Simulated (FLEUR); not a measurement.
## ErP: which magnetic order is lowest

A self-consistent run ends on one state, which hangs on the start. Several orders of ErP are started in FLEUR and their energies compared.

Main program and level: FLEUR MaX-R8.1; PBE with U = 6.7 eV, J = 0.7 eV on Er f; all-electron FLAPW, Dirac cores, scalar-relativistic bands.

Report form: the programs' logs are mostly left out.

**1. The structure**

The structure is cubic, space group Fm-3m (No. 225). The conventional cell has a = 5.602 Å, b = 5.602 Å, c = 5.602 Å, α = 90.00°, β = 90.00°, γ = 90.00°. Nearest to Er lie 6 P at 2.80 Å. Nearest to P lie 6 Er at 2.80 Å. Farther neighbours are not listed.

The cell comes from a database of computed structures and need not be the stable phase.

**2. Start 1: ferro +**

The parallel start is the test of whether parallel moments hold. The U counters the self-interaction that shrinks the moments of a localised shell.

The file n_mmp_mat seeds the f occupations with whole cubic orbitals by Hund's first rule, so that the U acts from the first pass. inpgen writes inp.xml from crystal.txt; cutoffs, mixing, functional, smearing and local orbitals are then set in the file. The k list default-1 (kpts.xml, not shown) is a Γ-centred 8×8×8 mesh; where the ranks do not divide the number of points, some are split in two of half the weight.

The input, inp.xml:

```
<?xml version="1.0" encoding="UTF-8" standalone="no"?>
<fleurInput fleurInputVersion="0.39">
   <comment>
      ErP
   </comment>
   <calculationSetup>
      <cutoffs Kmax="3.68" Gmax="11.0" GmaxXC="11.0" numbands="0"/>
      <scfLoop itmax="130" minDistance="0.0001" maxIterBroyd="15" imix="Anderson" alpha="0.05" precondParam="0.0" spinf="2.0" sdNocoIR="T"/>
      <coreElectrons ctail="T" frcor="F" kcrel="0" coretail_lmax="0"/>
      <xcFunctional name="pbe" relativisticCorrections="F"/>
      <magnetism jspins="2"/>
      <soc l_soc="F" theta="0.0" phi="0.0" spav="F"/>
      <expertModes spex="0" secvar="F"/>
      <geometryOptimization l_f="F" forcealpha="1.0" forcemix="BFGS" epsdisp="0.00001" epsforce="0.00001"/>
      <ldaU l_linMix="F" mixParam="0.05" spinf="1.0"/>
   </calculationSetup>
   <cell>
      <bzIntegration valenceElectrons="27.0" mode="hist" fermiSmearingEnergy="0.00293995">
         <kPointListSelection listName="default-1"/>
         <xi:include xmlns:xi="http://www.w3.org/2001/XInclude" href="kpts.xml"> </xi:include>
      </bzIntegration>
      <xi:include xmlns:xi="http://www.w3.org/2001/XInclude" href="sym.xml"> </xi:include>
      <bulkLattice scale="1.0">
         <bravaisMatrix>
            <row-1>    0.0000000000000000     5.2931794116418232     5.2931794116418232</row-1>
            <row-2>    5.2931794116418232     0.0000000000000000     5.2931794116418232</row-2>
            <row-3>    5.2931794116418232     5.2931794116418232     0.0000000000000000</row-3>
         </bravaisMatrix>
      </bulkLattice>
   </cell>
   <atomSpecies>
      <species name="Erbium (Er3.000" element="Er" atomicNumber="68">
         <mtSphere radius="2.8" gridPoints="925" logIncrement="0.014"/>
         <atomicCutoffs lmax="10" lnonsphr="8"/>
         <electronConfig flipSpins="F">
            <coreConfig>(1s1/2) (2s1/2) (2p1/2) (2p3/2) (3s1/2) (3p1/2) (3p3/2) (4s1/2) (3d3/2) (3d5/2) (4p1/2) (4p3/2) (4d3/2) (4d5/2)</coreConfig>
            <valenceConfig>(5s1/2) (5p1/2) (5p3/2) (6s1/2) (4f5/2) (4f7/2)</valenceConfig>
            <stateOccupation state="(4f5/2)" spinUp="3.0" spinDown="2.1428571428571"/>
            <stateOccupation state="(4f7/2)" spinUp="4.0" spinDown="2.8571428571429"/>
         </electronConfig>
         <energyParameters s="6" p="6" d="5" f="4"/>
         <ldaU l="3" U="6.7" J="0.7" l_amf="F"/>
         <lo type="SCLO" l="0" n="5" eDeriv="0"/>
         <lo type="SCLO" l="1" n="5" eDeriv="0"/>
      </species>
      <species name="Phosphorous (P)" element="P" atomicNumber="15">
         <mtSphere radius="2.04" gridPoints="675" logIncrement="0.017"/>
         <atomicCutoffs lmax="8" lnonsphr="6"/>
         <electronConfig flipSpins="F">
            <coreConfig>(1s1/2) (2s1/2) (2p1/2) (2p3/2)</coreConfig>
            <valenceConfig>(3s1/2) (3p1/2) (3p3/2)</valenceConfig>
            <stateOccupation state="(3p1/2)" spinUp="0.500000" spinDown="0.500000"/>
            <stateOccupation state="(3p3/2)" spinUp="1.000000" spinDown="1.000000"/>
         </electronConfig>
         <energyParameters s="3" p="3" d="3" f="4"/>
      </species>
   </atomSpecies>
   <atomGroups>
      <atomGroup species="Erbium (Er3.000">
         <relPos label="                   1">.0000000000 .0000000000 .0000000000</relPos>
         <force calculate="T" relaxXYZ="TTT"/>
      </atomGroup>
      <atomGroup species="Phosphorous (P)">
         <relPos label="                   2">1.000/2.000 1.000/2.000 1.000/2.000</relPos>
         <force calculate="T" relaxXYZ="TTT"/>
      </atomGroup>
   </atomGroups>
   <output dos="F" band="F" slice="F">
      <bandDOS minEnergy="-.5*Htr" maxEnergy="0.5*Htr" sigma="0.015" storeEVData="T"/>
      <plotting iplot="0" polar="F">
         <plot TwoD="T" vec1="  1.0  0.0  0.0" vec2="  0.0  1.0  0.0" vec3="  0.0  0.0  1.0" zero="  0.0  0.0  0.0" file="plot"/>
      </plotting>
      <moessbauerParams electricFieldGradient="F" isomerShift="F" coreHyperfine="F" valenceHyperfine="F"/>
   </output>
</fleurInput>
```

The input, crystal.txt:

```
ErP
&input film=F cartesian=F /
0.00000000000  2.80102991790  2.80102991790
2.80102991790  0.00000000000  2.80102991790
2.80102991790  2.80102991790  0.00000000000
1.8897261246
1.0 1.0 1.0

2
68 0.00000000000  0.00000000000  0.00000000000 : 3.000
15 0.50000000000  0.50000000000  0.50000000000

&kpt div1=8 div2=8 div3=8 gamma=T /
```

Launch:

```
> OMP_NUM_THREADS=1 inpgen -f crystal.txt > inpgen.log  # inp.xml is then edited as shown
> OMP_NUM_THREADS=1 mpirun -n 4 fleur_MPI > fleur.log
```

The job ended after 19 s (4 MPI ranks of Arm Neoverse V2, shared host; peak memory 0.22 GiB; 76 s of CPU time).

Read from the output:

- free energy: -365773.4734 eV
- program's band gap on this mesh (in a metal only a level spacing): 0.007718 eV
- magnetization: 2.986 μB
- final state: ferromagnetic
- largest moment: 2.983 μB

After 27 cycles the largest moment stands at 2.98 μB.

**3. Start 2: antiferro q=(0,0,1/2) +-**

An opposed order shows whether neighbours prefer unlike signs.

This order needs a doubled cell of 4 atoms. The mesh is halved along the doubled vector, so that both cells sample the same points. The k list default-1 (kpts.xml, not shown) is a Γ-centred 8×8×4 mesh.

inp.xml, as its differences from that of step 2:

```diff
@@ -17,3 +17,3 @@
    <cell>
-      <bzIntegration valenceElectrons="27.0" mode="hist" fermiSmearingEnergy="0.00293995">
+      <bzIntegration valenceElectrons="54.0" mode="hist" fermiSmearingEnergy="0.00293995">
          <kPointListSelection listName="default-1"/>
@@ -26,3 +26,3 @@
             <row-2>    5.2931794116418232     0.0000000000000000     5.2931794116418232</row-2>
-            <row-3>    5.2931794116418232     5.2931794116418232     0.0000000000000000</row-3>
+            <row-3>   10.5863588232836463    10.5863588232836463     0.0000000000000000</row-3>
          </bravaisMatrix>
@@ -39,2 +39,16 @@
             <stateOccupation state="(4f7/2)" spinUp="4.0" spinDown="2.8571428571429"/>
+         </electronConfig>
+         <energyParameters s="6" p="6" d="5" f="4"/>
+         <ldaU l="3" U="6.7" J="0.7" l_amf="F"/>
+         <lo type="SCLO" l="0" n="5" eDeriv="0"/>
+         <lo type="SCLO" l="1" n="5" eDeriv="0"/>
+      </species>
+      <species name="Erbium (Er-3.000" element="Er" atomicNumber="68">
+         <mtSphere radius="2.8" gridPoints="925" logIncrement="0.014"/>
+         <atomicCutoffs lmax="10" lnonsphr="8"/>
+         <electronConfig flipSpins="F">
+            <coreConfig>(1s1/2) (2s1/2) (2p1/2) (2p3/2) (3s1/2) (3p1/2) (3p3/2) (4s1/2) (3d3/2) (3d5/2) (4p1/2) (4p3/2) (4d3/2) (4d5/2)</coreConfig>
+            <valenceConfig>(5s1/2) (5p1/2) (5p3/2) (6s1/2) (4f5/2) (4f7/2)</valenceConfig>
+            <stateOccupation state="(4f5/2)" spinUp="2.1428571428571" spinDown="3.0"/>
+            <stateOccupation state="(4f7/2)" spinUp="2.8571428571429" spinDown="4.0"/>
          </electronConfig>
@@ -62,4 +76,9 @@
       </atomGroup>
+      <atomGroup species="Erbium (Er-3.000">
+         <relPos label="                   2">.0000000000 .0000000000 1.000/2.000</relPos>
+         <force calculate="T" relaxXYZ="TTT"/>
+      </atomGroup>
       <atomGroup species="Phosphorous (P)">
-         <relPos label="                   2">1.000/2.000 1.000/2.000 1.000/2.000</relPos>
+         <relPos label="                   3">1.000/2.000 1.000/2.000 1.000/4.000</relPos>
+         <relPos label="                   4">1.000/2.000 1.000/2.000 -1.000/4.000</relPos>
          <force calculate="T" relaxXYZ="TTT"/>
```

The input, crystal.txt:

```
ErP
&input film=F cartesian=F /
0.00000000000  2.80102991790  2.80102991790
2.80102991790  0.00000000000  2.80102991790
5.60205983580  5.60205983580  0.00000000000
1.8897261246
1.0 1.0 1.0

4
68 0.00000000000  0.00000000000  0.00000000000 : 3.000
68 0.00000000000  0.00000000000  0.50000000000 : -3.000
15 0.50000000000  0.50000000000  0.25000000000
15 0.50000000000  0.50000000000  0.75000000000

&kpt div1=8 div2=8 div3=4 gamma=T /
```

Run time: 2.7 min. Hardware: 4 MPI ranks; peak memory 0.45 GiB; 11 min of CPU time.

Spin moment in the muffin-tin sphere by atom:

| atom | spin moment in the muffin-tin sphere (μB) |
| --- | --- |
| Er1 | 2.98 |
| Er2 | -2.98 |
| P3 | 0.00 |
| P4 | 0.00 |

Read from the output:

* free energy: -731546.9471 eV
* program's band gap on this mesh (in a metal only a level spacing): 0.09730 eV
* magnetization: 0 μB
* final state: antiferromagnetic

It lies 0.140 meV a seeded atom under the first start, and its largest moment is 2.98 μB against 2.98 μB.

**4. Start 3: antiferro q=(0,1/2,1/2) +-**

Another pattern of signs weighs the neighbour shells otherwise.

This order needs a doubled cell of 4 atoms. The mesh is halved along the doubled vector, so that both cells sample the same points. The k list default-1 (kpts.xml, not shown) is a Γ-centred 8×4×8 mesh.

inp.xml, as its differences from that of step 3:

```diff
@@ -25,4 +25,4 @@
             <row-1>    0.0000000000000000     5.2931794116418232     5.2931794116418232</row-1>
-            <row-2>    5.2931794116418232     0.0000000000000000     5.2931794116418232</row-2>
-            <row-3>   10.5863588232836463    10.5863588232836463     0.0000000000000000</row-3>
+            <row-2>   10.5863588232836463     0.0000000000000000    10.5863588232836463</row-2>
+            <row-3>   10.5863588232836463     5.2931794116418232     5.2931794116418232</row-3>
          </bravaisMatrix>
@@ -77,3 +77,3 @@
       <atomGroup species="Erbium (Er-3.000">
-         <relPos label="                   2">.0000000000 .0000000000 1.000/2.000</relPos>
+         <relPos label="                   2">.0000000000 1.000/2.000 .0000000000</relPos>
          <force calculate="T" relaxXYZ="TTT"/>
@@ -81,4 +81,7 @@
       <atomGroup species="Phosphorous (P)">
-         <relPos label="                   3">1.000/2.000 1.000/2.000 1.000/4.000</relPos>
-         <relPos label="                   4">1.000/2.000 1.000/2.000 -1.000/4.000</relPos>
+         <relPos label="                   3">1.000/2.000 .0000000000 1.000/2.000</relPos>
+         <force calculate="T" relaxXYZ="TTT"/>
+      </atomGroup>
+      <atomGroup species="Phosphorous (P)">
+         <relPos label="                   4">1.000/2.000 1.000/2.000 1.000/2.000</relPos>
          <force calculate="T" relaxXYZ="TTT"/>
```

The input, crystal.txt:

```
ErP
&input film=F cartesian=F /
0.00000000000  2.80102991790  2.80102991790
5.60205983580  0.00000000000  5.60205983580
5.60205983580  2.80102991790  2.80102991790
1.8897261246
1.0 1.0 1.0

4
68 0.00000000000  0.00000000000  0.00000000000 : 3.000
68 0.00000000000  0.50000000000  0.00000000000 : -3.000
15 0.50000000000  0.00000000000  0.50000000000
15 0.50000000000  0.50000000000  0.50000000000

&kpt div1=8 div2=4 div3=8 gamma=T /
```

The job ended after 3.1 min (4 MPI ranks; peak memory 0.49 GiB).

Spin moment in the muffin-tin sphere by atom:

| atom | spin moment in the muffin-tin sphere (μB) |
| --- | --- |
| Er1 | 2.98 |
| Er2 | -2.98 |
| P3 | 0.00 |
| P4 | 0.00 |

Read from the output:

```
free energy                                                       : -731546.9462 eV
program's band gap on this mesh (in a metal only a level spacing) : 0.07326 eV
magnetization                                                     : 0 μB
final state                                                       : antiferromagnetic
```

It lies 0.272 meV a seeded atom over the first start, and its largest moment is 2.98 μB against 2.98 μB.

**5. Energies of the orders**

Free energies are divided by the number of seeded atoms, so that cells of unlike size compare. Wavevectors q in the names are fractions of the primitive cell's reciprocal vectors.

Orders:

| start | final state | typed order kept | energy over the lowest (meV a seeded atom) | largest sphere moment (μB) | net moment (μB a primitive cell) | mesh matched | CPU time (s) |
| --- | --- | --- | --- | --- | --- | --- | --- |
| ferro + | ferromagnetic | yes | 0.1401 | 2.983 | 2.986 | yes | 75.76 |
| antiferro q=(0,0,1/2) +- | antiferromagnetic | yes | 0 | 2.983 | 0 | yes | 649.3 |
| antiferro q=(0,1/2,1/2) +- | antiferromagnetic | yes | 0.4126 | 2.977 | 0 | yes | 734.6 |

**6. Spin–orbit coupling, moments along [001]**

Spin–orbit coupling ties the spins to the lattice and lets orbital moments form.

A new self-consistent run of the start antiferro q=(0,0,1/2) +-, with the moments along z. Here n_mmp_mat seeds f states of whole m by Hund's three rules. The k list default-1 (kpts.xml, not shown) is a Γ-centred 8×8×4 mesh.

inp.xml, as its differences from that of step 2:

```diff
@@ -6,3 +6,3 @@
    <calculationSetup>
-      <cutoffs Kmax="3.68" Gmax="11.0" GmaxXC="11.0" numbands="0"/>
+      <cutoffs Kmax="3.68" Gmax="11.0" GmaxXC="11.0" numbands="134"/>
       <scfLoop itmax="130" minDistance="0.0001" maxIterBroyd="15" imix="Anderson" alpha="0.05" precondParam="0.0" spinf="2.0" sdNocoIR="T"/>
@@ -11,3 +11,3 @@
       <magnetism jspins="2"/>
-      <soc l_soc="F" theta="0.0" phi="0.0" spav="F"/>
+      <soc l_soc="T" theta="0.0" phi="0.0" spav="F"/>
       <expertModes spex="0" secvar="F"/>
@@ -17,3 +17,3 @@
    <cell>
-      <bzIntegration valenceElectrons="27.0" mode="hist" fermiSmearingEnergy="0.00293995">
+      <bzIntegration valenceElectrons="54.0" mode="hist" fermiSmearingEnergy="0.00293995">
          <kPointListSelection listName="default-1"/>
@@ -26,3 +26,3 @@
             <row-2>    5.2931794116418232     0.0000000000000000     5.2931794116418232</row-2>
-            <row-3>    5.2931794116418232     5.2931794116418232     0.0000000000000000</row-3>
+            <row-3>   10.5863588232836463    10.5863588232836463     0.0000000000000000</row-3>
          </bravaisMatrix>
@@ -39,2 +39,16 @@
             <stateOccupation state="(4f7/2)" spinUp="4.0" spinDown="2.8571428571429"/>
+         </electronConfig>
+         <energyParameters s="6" p="6" d="5" f="4"/>
+         <ldaU l="3" U="6.7" J="0.7" l_amf="F"/>
+         <lo type="SCLO" l="0" n="5" eDeriv="0"/>
+         <lo type="SCLO" l="1" n="5" eDeriv="0"/>
+      </species>
+      <species name="Erbium (Er-3.000" element="Er" atomicNumber="68">
+         <mtSphere radius="2.8" gridPoints="925" logIncrement="0.014"/>
+         <atomicCutoffs lmax="10" lnonsphr="8"/>
+         <electronConfig flipSpins="F">
+            <coreConfig>(1s1/2) (2s1/2) (2p1/2) (2p3/2) (3s1/2) (3p1/2) (3p3/2) (4s1/2) (3d3/2) (3d5/2) (4p1/2) (4p3/2) (4d3/2) (4d5/2)</coreConfig>
+            <valenceConfig>(5s1/2) (5p1/2) (5p3/2) (6s1/2) (4f5/2) (4f7/2)</valenceConfig>
+            <stateOccupation state="(4f5/2)" spinUp="2.1428571428571" spinDown="3.0"/>
+            <stateOccupation state="(4f7/2)" spinUp="2.8571428571429" spinDown="4.0"/>
          </electronConfig>
@@ -62,4 +76,9 @@
       </atomGroup>
+      <atomGroup species="Erbium (Er-3.000">
+         <relPos label="                   2">.0000000000 .0000000000 1.000/2.000</relPos>
+         <force calculate="T" relaxXYZ="TTT"/>
+      </atomGroup>
       <atomGroup species="Phosphorous (P)">
-         <relPos label="                   2">1.000/2.000 1.000/2.000 1.000/2.000</relPos>
+         <relPos label="                   3">1.000/2.000 1.000/2.000 1.000/4.000</relPos>
+         <relPos label="                   4">1.000/2.000 1.000/2.000 -1.000/4.000</relPos>
          <force calculate="T" relaxXYZ="TTT"/>
```

The input, crystal.txt:

```
ErP
&input film=F cartesian=F /
0.00000000000  2.80102991790  2.80102991790
2.80102991790  0.00000000000  2.80102991790
5.60205983580  5.60205983580  0.00000000000
1.8897261246
1.0 1.0 1.0

4
68 0.00000000000  0.00000000000  0.00000000000 : 3.000
68 0.00000000000  0.00000000000  0.50000000000 : -3.000
15 0.50000000000  0.50000000000  0.25000000000
15 0.50000000000  0.50000000000  0.75000000000

&soc 0.0000000 0.0000000 /
&kpt div1=8 div2=8 div3=4 gamma=T /
```

Wall time 21 min (4 MPI ranks); peak memory 1.2 GiB.

The run was cut off at its time limit.

After 46 cycles the density distance stands at 1.9e-4 me/bohr³, above the threshold of 0.0001.

**7. Results**

| Item | Value |
| --- | --- |
| lowest state found | antiferromagnetic (typed antiferro q=(0,0,1/2) +-) |
| largest site spin moment | 2.98 μB |
| next finished state | ferromagnetic, 0.140 meV a seeded atom higher |

The lowest state found is antiferromagnetic, reached from the start antiferro q=(0,0,1/2) +-, with moments up to 2.98 μB. The two lowest states lie so close that the mesh, the functional or spin–orbit coupling could swap them. The self-consistent run with spin–orbit coupling gave no result. Only 3 starts were tried; other patterns of signs, canted and longer-period orders were not. Open f shells have many stationary orbital fillings, so the state need not be the lowest, and spin-only moments miss the orbital part.

[Logs and program files are shortened in this print: banners, set-up blocks, solver, clock and traceback lines can be left out without a mark of their own.]

[Logs are printed without paths, hosts, clocks, repeated set-up lines and the standing remarks that a program may print on its own settings, such as how far it seeks lower states.]

[Hosts, paths, dates, database ids (printed as entryN), source tags and the programs' standing remarks are cut or masked in the printed files.]

[Where a cell is said to come from a database of computed structures, the database is the Materials Project.]
